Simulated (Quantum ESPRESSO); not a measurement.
# LiAg3Ir2O6: parallel and opposed starts, part 2 of 2

Does LiAg3Ir2O6 prefer parallel or opposed moments?

Quantum ESPRESSO 7.5; PBEsol with U = 2 eV on Ir d (ortho-atomic projectors); plane waves with GBRV 1.5 PBEsol potentials, no spin-orbit coupling.

So far, absolute magnetization (μB): step 2 (run 1 (ferro ++)) 1.92.

## Step 3: Start 2: antiferro +−

pw.in reads:

```
&CONTROL
  calculation = 'scf'
  prefix = 'pwscf'
  outdir = './tmp'
  pseudo_dir = './pseudo'
  disk_io = 'nowf'
/
&SYSTEM
  ibrav = 0
  celldm(1) = 8
  nat = 12
  ntyp = 5
  ecutwfc = 40
  ecutrho = 280
  nbnd = 80
  occupations = 'smearing'
  smearing = 'fd'
  degauss = 0.00367493
  nspin = 2
  starting_magnetization(1) = 0
  starting_magnetization(2) = 0
  starting_magnetization(3) = 0.0667
  starting_magnetization(4) = -0.0667
  starting_magnetization(5) = 0
/
&ELECTRONS
  conv_thr = 2.4d-08
  electron_maxstep = 150
  mixing_beta = 0.3
/
ATOMIC_SPECIES
Li      6.9400 li_pbesol_v1.4.uspp.F.UPF
Ag    107.8682 ag_pbesol_v1.4.uspp.F.UPF
Ir1   192.2170 ir_pbesol_v1.2.uspp.F.UPF
Ir2   192.2170 ir_pbesol_v1.2.uspp.F.UPF
O      15.9990 o_pbesol_v1.2.uspp.F.UPF
CELL_PARAMETERS alat
   0.6244009439412   -1.0806989383086    0.0000000000000
   0.6244009439412    1.0806989383086    0.0000000000000
  -0.4250844905124    0.0000000000000    1.4761234907103
ATOMIC_POSITIONS crystal
Li      0.0000000000    0.0000000000    0.0000000000
Ag      0.1680000000    0.8320000000    0.5000000000
Ag      0.8320000000    0.1680000000    0.5000000000
Ag      0.5000000000    0.5000000000    0.5000000000
Ir1     0.6661000000    0.3339000000    0.0000000000
Ir2     0.3339000000    0.6661000000    0.0000000000
O       0.4050000000    0.4050000000    0.1900000000
O       0.5950000000    0.5950000000    0.8100000000
O       0.0630000000    0.7270000000    0.1660000000
O       0.2730000000    0.9370000000    0.8340000000
O       0.9370000000    0.2730000000    0.8340000000
O       0.7270000000    0.0630000000    0.1660000000
K_POINTS automatic
4 4 4 0 0 0
HUBBARD {ortho-atomic}
U Ir1-5d 2.0000
U Ir2-5d 2.0000
```

Run with:

```console
> OMP_NUM_THREADS=1 mpirun -n 4 pw.x -nk 4 -in pw.in > pw.out
```

Output:

```text
[banner, memory and clock lines left out]
Program PWSCF v.7.5 starts

     Message from routine setup:
     using ibrav=0 with symmetry is DISCOURAGED, use correct ibrav instead

     bravais-lattice index     =            0
     lattice parameter (alat)  =       8.0000  a.u.
     unit-cell volume          =    1019.9783 (a.u.)^3
     number of atoms/cell      =           12
     number of atomic types    =            5
     number of electrons       =       126.00
     number of Kohn-Sham states=           80
     kinetic-energy cutoff     =      40.0000  Ry
     charge density cutoff     =     280.0000  Ry
     scf convergence threshold =      2.4E-08
     mixing beta               =       0.3000
     number of iterations used =            8  plain     mixing
     Exchange-correlation= SLA  PW   PSX  PSC
                           (   1   4  10   8   0   0   0)
     Hubbard projectors: ortho-atomic
     Hubbard parameters of DFT+U (Dudarev formulation) in eV:
     U(Ir1-5d) =  2.0000
     U(Ir2-5d) =  2.0000

     Internal variables: lda_plus_u =T, lda_plus_u_kind = 0

     Internal variables: orbital_resolved =F, hub_pot_fix =F, apply_U = F

     celldm(1)=   8.000000  celldm(2)=   0.000000  celldm(3)=   0.000000
     celldm(4)=   0.000000  celldm(5)=   0.000000  celldm(6)=   0.000000

     crystal axes: (cart. coord. in units of alat)
               a(1) = (   0.624401  -1.080699   0.000000 )
               a(2) = (   0.624401   1.080699   0.000000 )
               a(3) = (  -0.425084   0.000000   1.476123 )

     reciprocal axes: (cart. coord. in units 2 pi/alat)
               b(1) = (  0.800768 -0.462664  0.230600 )
               b(2) = (  0.800768  0.462664  0.230600 )
               b(3) = ( -0.000000  0.000000  0.677450 )

     PseudoPot. # 1 for Li read from file:
     li_pbesol_v1.4.uspp.F.UPF
     Pseudo is Ultrasoft, Zval =  3.0

     PseudoPot. # 2 for Ag read from file:
     ag_pbesol_v1.4.uspp.F.UPF
     Pseudo is Ultrasoft + core correction, Zval = 19.0

     PseudoPot. # 3 for Ir read from file:
     ir_pbesol_v1.2.uspp.F.UPF
     Pseudo is Ultrasoft + core correction, Zval = 15.0

     PseudoPot. # 4 for Ir read from file:
     ir_pbesol_v1.2.uspp.F.UPF
     Pseudo is Ultrasoft + core correction, Zval = 15.0

     PseudoPot. # 5 for O  read from file:
     o_pbesol_v1.2.uspp.F.UPF
     Pseudo is Ultrasoft + core correction, Zval =  6.0

     atomic species   valence    mass     pseudopotential
     Li                3.00     6.94000     Li( 1.00)
     Ag               19.00   107.86820     Ag( 1.00)
     Ir1              15.00   192.21700     Ir( 1.00)
     Ir2              15.00   192.21700     Ir( 1.00)
     O                 6.00    15.99900     O ( 1.00)

     Starting magnetic structure
     atomic species   magnetization
     Li              0.000
     Ag              0.000
     Ir1             0.067
     Ir2            -0.067
     O               0.000

      2 Sym. Ops. (no inversion) found

   Cartesian axes

     site n.     atom                  positions (alat units)
         1        Li     tau(   1) = (   0.0000000   0.0000000   0.0000000  )
         2        Ag     tau(   2) = (   0.4118587   0.7175841   0.7380617  )
         3        Ag     tau(   3) = (   0.4118587  -0.7175841   0.7380617  )
         4        Ag     tau(   4) = (   0.4118587   0.0000000   0.7380617  )
         5        Ir1    tau(   5) = (   0.6244009  -0.3590082   0.0000000  )
         6        Ir2    tau(   6) = (   0.6244009   0.3590082   0.0000000  )
         7        O      tau(   7) = (   0.4249987   0.0000000   0.2804635  )
         8        O      tau(   8) = (   0.3987187  -0.0000000   1.1956600  )
         9        O      tau(   9) = (   0.4227127   0.7175841   0.2450365  )
        10        O      tau(  10) = (   0.4010047   0.7175841   1.2310870  )
        11        O      tau(  11) = (   0.4010047  -0.7175841   1.2310870  )
        12        O      tau(  12) = (   0.4227127  -0.7175841   0.2450365  )

     number of k points=    24  Fermi-Dirac smearing, width (Ry)=  0.0037
                       cart. coord. in units 2pi/alat
        k(    1) = (   0.0000000   0.0000000   0.0000000), wk =   0.0156250
        k(    2) = (   0.0000000   0.0000000   0.1693625), wk =   0.0312500
        k(    3) = (   0.0000000   0.0000000  -0.3387250), wk =   0.0156250
        k(    4) = (   0.2001919   0.1156659   0.0576500), wk =   0.0625000
        k(    5) = (   0.2001919   0.1156659   0.2270125), wk =   0.0625000
        [... 19 further k-points ...]

     Dense  grid:    80675 G-vectors     FFT dimensions: (  54,  54,  72)

     Smooth grid:    34805 G-vectors     FFT dimensions: (  45,  45,  50)

     Check: negative core charge=   -0.000002
     Generating pointlists ...
     new r_m :   0.1989 (alat units)  1.5915 (a.u.) for type    1
     new r_m :   0.1888 (alat units)  1.5107 (a.u.) for type    2
     new r_m :   0.1975 (alat units)  1.5802 (a.u.) for type    3
     new r_m :   0.1975 (alat units)  1.5802 (a.u.) for type    4
     new r_m :   0.1888 (alat units)  1.5107 (a.u.) for type    5

     Initial potential from superposition of free atoms

     starting charge     123.0490, renormalised to     126.0000

     negative rho (up, down):  3.674E-01 3.674E-01

     STARTING HUBBARD OCCUPATIONS:

     =================== HUBBARD OCCUPATIONS ===================
     ------------------------ ATOM    5 ------------------------
     Tr[ns(  5)] (up, down, total) =   5.00000  3.50000  8.50000
     Atomic magnetic moment for atom   5 =   1.50000
     [... lines left out ...]
     ------------------------ ATOM    6 ------------------------
     Tr[ns(  6)] (up, down, total) =   3.50000  5.00000  8.50000
     Atomic magnetic moment for atom   6 =  -1.50000
     [... lines left out ...]
     Number of occupied Hubbard levels =   17.0000

     Atomic wfc used for Hubbard projectors are orthogonalized

     Starting wfcs are   92 randomized atomic wfcs

     Self-consistent Calculation

     iteration #  1     ecut=    40.00 Ry     beta= 0.30
     Davidson diagonalization with overlap
     ethr =  1.00E-02,  avg # of iterations =  2.4

     =================== HUBBARD OCCUPATIONS ===================
     ------------------------ ATOM    5 ------------------------
     Tr[ns(  5)] (up, down, total) =   3.46927  3.24728  6.71655
     Atomic magnetic moment for atom   5 =   0.22199
     [... lines left out ...]
     ------------------------ ATOM    6 ------------------------
     Tr[ns(  6)] (up, down, total) =   3.24724  3.46922  6.71647
     Atomic magnetic moment for atom   6 =  -0.22198
     [... lines left out ...]
     Number of occupied Hubbard levels =   13.4330

     negative rho (up, down):  3.429E-01 3.429E-01

     total energy              =   -1454.47243422 Ry
     estimated scf accuracy    <      11.92782695 Ry

     total magnetization       =     0.00 Bohr mag/cell
     absolute magnetization    =     0.66 Bohr mag/cell

     iteration #  2     ecut=    40.00 Ry     beta= 0.30
     Davidson diagonalization with overlap
     ethr =  9.47E-03,  avg # of iterations =  2.2

     negative rho (up, down):  3.299E-01 3.299E-01

     total energy              =   -1456.60023544 Ry
     estimated scf accuracy    <       2.94030317 Ry

     total magnetization       =     0.00 Bohr mag/cell
     absolute magnetization    =     1.08 Bohr mag/cell

     [... further iterations left out ...]

     iteration # 22     ecut=    40.00 Ry     beta= 0.30
     Davidson diagonalization with overlap
     ethr =  2.64E-11,  avg # of iterations =  4.1

     negative rho (up, down):  3.193E-01 3.193E-01

     total energy              =   -1457.16095728 Ry
     estimated scf accuracy    <       0.00000002 Ry

     total magnetization       =     0.00 Bohr mag/cell
     absolute magnetization    =     1.22 Bohr mag/cell

     iteration # 23     ecut=    40.00 Ry     beta= 0.30
     Davidson diagonalization with overlap
     ethr =  1.95E-11,  avg # of iterations =  2.0

     negative rho (up, down):  3.193E-01 3.193E-01

     Magnetic moment per site  (integrated on atomic sphere of radius R)
     atom   1 (R=0.199)  charge=  2.1679  magn=  0.0000
     atom   2 (R=0.189)  charge= 14.7455  magn= -0.0055
     atom   3 (R=0.189)  charge= 14.7455  magn=  0.0055
     atom   4 (R=0.189)  charge= 14.7199  magn=  0.0000
     atom   5 (R=0.198)  charge=  9.9118  magn=  0.2703
     atom   6 (R=0.198)  charge=  9.9118  magn= -0.2700
     atom   7 (R=0.189)  charge=  5.2821  magn=  0.0000
     atom   8 (R=0.189)  charge=  5.2821  magn=  0.0000
     atom   9 (R=0.189)  charge=  5.2773  magn= -0.0445
     atom  10 (R=0.189)  charge=  5.2773  magn= -0.0445
     atom  11 (R=0.189)  charge=  5.2773  magn=  0.0445
     atom  12 (R=0.189)  charge=  5.2773  magn=  0.0445

     End of self-consistent calculation

     =================== HUBBARD OCCUPATIONS ===================
     ------------------------ ATOM    5 ------------------------
     Tr[ns(  5)] (up, down, total) =   3.79006  3.42081  7.21087
     Atomic magnetic moment for atom   5 =   0.36925
     [... lines left out ...]
     ------------------------ ATOM    6 ------------------------
     Tr[ns(  6)] (up, down, total) =   3.42103  3.78991  7.21094
     Atomic magnetic moment for atom   6 =  -0.36889
     [... lines left out ...]
     Number of occupied Hubbard levels =   14.4218

     [... lines left out ...]
     the Fermi energy is    11.5395 ev

!    total energy              =   -1457.16095733 Ry
     estimated scf accuracy    <          2.8E-09 Ry
     smearing contrib. (-TS)   =      -0.00325493 Ry
     internal energy E=F+TS    =   -1457.15770240 Ry

     The total energy is F=E-TS. E is the sum of the following terms:
     one-electron contribution =    -607.35587819 Ry
     hartree contribution      =     367.36215473 Ry
     xc contribution           =    -232.24479211 Ry
     ewald contribution        =    -985.12828800 Ry
     Hubbard energy            =       0.20910116 Ry

     total magnetization       =     0.00 Bohr mag/cell
     absolute magnetization    =     1.22 Bohr mag/cell

     convergence has been achieved in  23 iterations
```

Run time: 4.4 min. Hardware: 4 MPI ranks of Arm Neoverse V1, shared host; peak memory 1.3 GiB; 18 min of CPU time.

Spin moment in the atom's sphere by atom:

| atom | spin moment in the atom's sphere (μB) |
| --- | --- |
| Li1 | 0.000 |
| Ag2 | -0.005 |
| Ag3 | 0.005 |
| Ag4 | 0.000 |
| Ir5 | 0.270 |
| Ir6 | -0.270 |
| O7 | 0.000 |
| O8 | 0.000 |
| O9 | -0.044 |
| O10 | -0.044 |
| O11 | 0.044 |
| O12 | 0.044 |

This step gave:

* smearing term TS: 0.04429 eV
* magnetization: 0 μB
* absolute magnetization: 1.217 μB
* final state: antiferromagnetic

Spin density in the bc plane of the conventional cell at fractional x = 0.000, with atoms of Li and Ag and Ir within 0.2 Å of it.

Ten even steps from '0' (-0.21 e/Å³) to '9' (0.25 e/Å³), each cell a mean:
```
44444467347644312621344444
44444444554444444344444444
44454444444444444444443444
44454444444434544444444444
44444444444444444444444444
44444444444444444444444444
44444444444444444444444444
44444444444444444444444444
44444444444444444444444444
44444444444444444444444444
44444444444444444444444444
44444444444444444444444444
44444444444444444444444444
44444444444444444444444444
44455444444434544444443444
44444444554444444344444444
44444455555544433333444444
44444479129654301920344444
```
Columns run along b (9.2 Å), rows up along c (6.5 Å), edges of the conventional cell, whose origin can differ from the input's. Atoms in or near the plane, at fractional coordinates: Li at (0.00, 0.00), Ag at (0.83, 0.50), Ag at (0.17, 0.50), Ag at (0.50, 0.50), Ir at (0.33, 0.00), Ir at (0.67, 0.00).

Valence density in the bc plane of the conventional cell at fractional x = 0.000, with atoms of Li and Ag and Ir within 0.2 Å of it. It is the smooth field of the valence electrons, not physical close to the nuclei.

Ten steps, logarithmic in the rise over the least value, from '0' (-6 e/Å³) to '9' (12 e/Å³), each cell a mean:
```
97777788888777788888777778
77777778888777778887777777
77778877777788777777788777
77788877777788877777788777
77777777777788777777777777
77777777777777777777777777
77778877777788777777788777
77899987777899877777899877
77899987777999987778999977
77899987777899987778999977
77789877777888877777888877
77777777777777777777777777
77777777777777777777777777
77778777777788877777788777
77788877777788877777788777
77778777887777778887787777
87777778988777788988777777
98777788678777788088777779
```
Columns run along b (9.2 Å), rows up along c (6.5 Å), edges of the conventional cell, whose origin can differ from the input's. Atoms in or near the plane, at fractional coordinates: Li at (0.00, 0.00), Ag at (0.83, 0.50), Ag at (0.17, 0.50), Ag at (0.50, 0.50), Ir at (0.33, 0.00), Ir at (0.67, 0.00).

## Step 4: The states side by side

An order is kept where moments of 0.15 μB or more survive with the typed signs; meshes match where a doubled cell samples the same k points as the first cell.

Orders:

| start | final state | typed order kept | energy over the lowest (meV a seeded atom) | largest site moment (μB) | net moment (μB a cell of the first run) | mesh matched | CPU time (s) |
| --- | --- | --- | --- | --- | --- | --- | --- |
| ferro ++ | ferromagnetic | yes | 0 | 0.4023 | 1.798 | yes | 836.6 |
| antiferro +- | antiferromagnetic | yes | 26.8 | 0.2703 | 0 | yes | 1062 |

## Step 5: Occupations of the corrected shells in the lowest state

Occupations of the Hubbard shells:

| block | type | shell | spin | electrons | occupation numbers |
| --- | --- | --- | --- | --- | --- |
| 5 | Ir | 5d | up | 3.87 | 0.456 0.466 0.978 0.984 0.986 |
| 5 | Ir | 5d | down | 3.341 | 0.437 0.453 0.632 0.906 0.913 |
| 6 | Ir | 5d | up | 3.87 | 0.456 0.466 0.978 0.984 0.986 |
| 6 | Ir | 5d | down | 3.341 | 0.437 0.453 0.632 0.906 0.913 |

## Step 6: Outcome

| Property | Result |
| --- | --- |
| lowest state found | ferromagnetic (from ferro ++) |
| largest site moment | 0.402 μB |
| next state with moments | antiferromagnetic, 26.8 meV a seeded atom higher |

This is the lowest of 2 collinear or spinless starts, no proof of the ground state.

[Logs and program files are shortened in this print: banners, set-up blocks, solver, clock and traceback lines can be left out without a mark of their own.]

[Logs are printed without paths, hosts, clocks, repeated set-up lines and the standing remarks that a program may print on its own settings, such as how far it seeks lower states.]

[Hosts, paths, dates, database ids (printed as entryN), source tags and the programs' standing remarks are cut or masked in the printed files.]

[Where a cell is said to come from a database of computed structures, the database is the Materials Project.]
